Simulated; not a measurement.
System: YNi5, space group P6/mmm.

```
Y Ni
1.0
     4.88000    0.00000    0.00000
    -2.44000    4.22620    0.00000
     0.00000    0.00000    3.98000
Y Ni
1 5
Direct
  0.00000 0.00000 0.00000
  0.50000 0.00000 0.50000
  0.50000 0.50000 0.50000
  0.00000 0.50000 0.50000
  0.33333 0.66667 0.00000
  0.66667 0.33333 0.00000
```

Method: PBEsol; plane-wave spin-polarised DFT, collinear, default PAW files, self-consistent single point. Run with cutoff 420 eV, 10×10×10 k-mesh, Fermi-Dirac occupations, smearing width 0.05 eV, initial order ferro +++++, supercell matrix ([1, 0, 0], [0, 1, 0], [0, 0, 1]), start orbitals atoms, PAW set soft 2, starting moments 0 1 1 1 1 1 μB. The run is spin-polarised. Functional: PBEsol. The cell is a database entry; whether it is the phase that this substance takes at low temperature was not checked, so the results belong to this structure alone.

Q: What does the calculation give for the site moment?

The site moments add up to 1.64 μB, near the cell's 1.47 μB; the space between the atoms is polarised against them. Symmetry leaves 3 kinds of site among the 6 atoms, and equivalent atoms carry values of equal size. Of the site moment by atom, the largest in size is 0.372 μB, on Ni2.

Site moment by atom:

| atom | site moment (μB) |
| --- | --- |
| Y1 | -0.041 |
| Ni2 | 0.372 |
| Ni3 | 0.372 |
| Ni4 | 0.372 |
| Ni5 | 0.280 |
| Ni6 | 0.280 |

Cost of the run (SCF, PBEsol, spin-polarised, YNi5, 6 atoms, k-mesh 10×10×10, cutoff 420 eV): 15 s of wall time on 4 threads of AMD EPYC 7R43 (Zen 3), shared host.

[Logs and program files are shortened in this print: banners, set-up blocks, solver, clock and traceback lines can be left out without a mark of their own.]

[Logs are printed without paths, hosts, clocks, repeated set-up lines and the standing remarks that a program may print on its own settings, such as how far it seeks lower states.]

[Hosts, paths, dates, database ids (printed as entryN), source tags and the programs' standing remarks are cut or masked in the printed files.]

[Where a cell is said to come from a database of computed structures, the database is the Materials Project.]
